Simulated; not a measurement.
The compound is NaCoO2 (R-3m).

It takes space group R-3m (No. 166, trigonal). The conventional cell has a = 2.881 Å, b = 2.881 Å, c = 15.440 Å, α = 90.00°, β = 90.00°, γ = 120.00°. Na has 6 O at 2.30 Å nearest. Co has 6 O at 1.93 Å nearest. Nearest to O lie 3 Co at 1.93 Å and 3 Na at 2.30 Å. Farther neighbours and most contacts between anions are not listed.

```yaml
crystal:
  lattice:
    - [2.29228, 4.32971, 2.29228]
    - [2.29228, 2.29228, 4.32971]
    - [4.32971, 2.29228, 2.29228]
  atoms:
    - { symbol: Na, position: [0.00000, 0.00000, 0.00000] }
    - { symbol: Co, position: [0.50000, 0.50000, 0.50000] }
    - { symbol: O, position: [0.23059, 0.23059, 0.23059] }
    - { symbol: O, position: [0.76941, 0.76941, 0.76941] }
```

The cell and positions are those that the Materials Project relaxed with its own functionals (PBE, PBE+U or r2SCAN), kept fixed. The program's search for lower electronic states was switched off, so nothing shows that the state found is the lowest. PAW set soft_2, made with PBE.

A constrained-RPA run (non-magnetic LDA; Co d, bands v3 to c2, 6×6×6 mesh, medium accuracy) builds 5 functions on bands 3.1 eV wide, with 6.0 electrons in the window. The bare on-site interaction is 19.6 eV and the bare J 0.63 eV.

**Question.** Estimate U, U′ and J.

On the Co d shell, U = 4.42 eV (23 % of the bare value), U′ = 3.38 eV, J = 0.51 eV.

The parent state is non-magnetic and the interaction static (zero frequency); U depends on the window and the orbitals, so it belongs to this model alone.

Measured cost: 12 min on 4 threads of Arm Neoverse V2, shared host (SCF and constrained RPA, LDA, NaCoO2, 4 atoms, k-mesh 10×10×10, cutoff 420 eV, screening k-mesh 6×6×6).

[Paths, hosts, dates, memory and timing lines, banners, echoed tables and standing remarks are left out of the program output.]

[Logs are printed without paths, hosts, clocks, repeated set-up lines and the standing remarks that a program may print on its own settings, such as how far it seeks lower states.]

[Runs of the session that timed out or met a known fault of the program may be left out.]

[Hosts, paths, dates, database ids (printed as entryN), source tags and the programs' standing remarks are cut or masked in the printed files.]
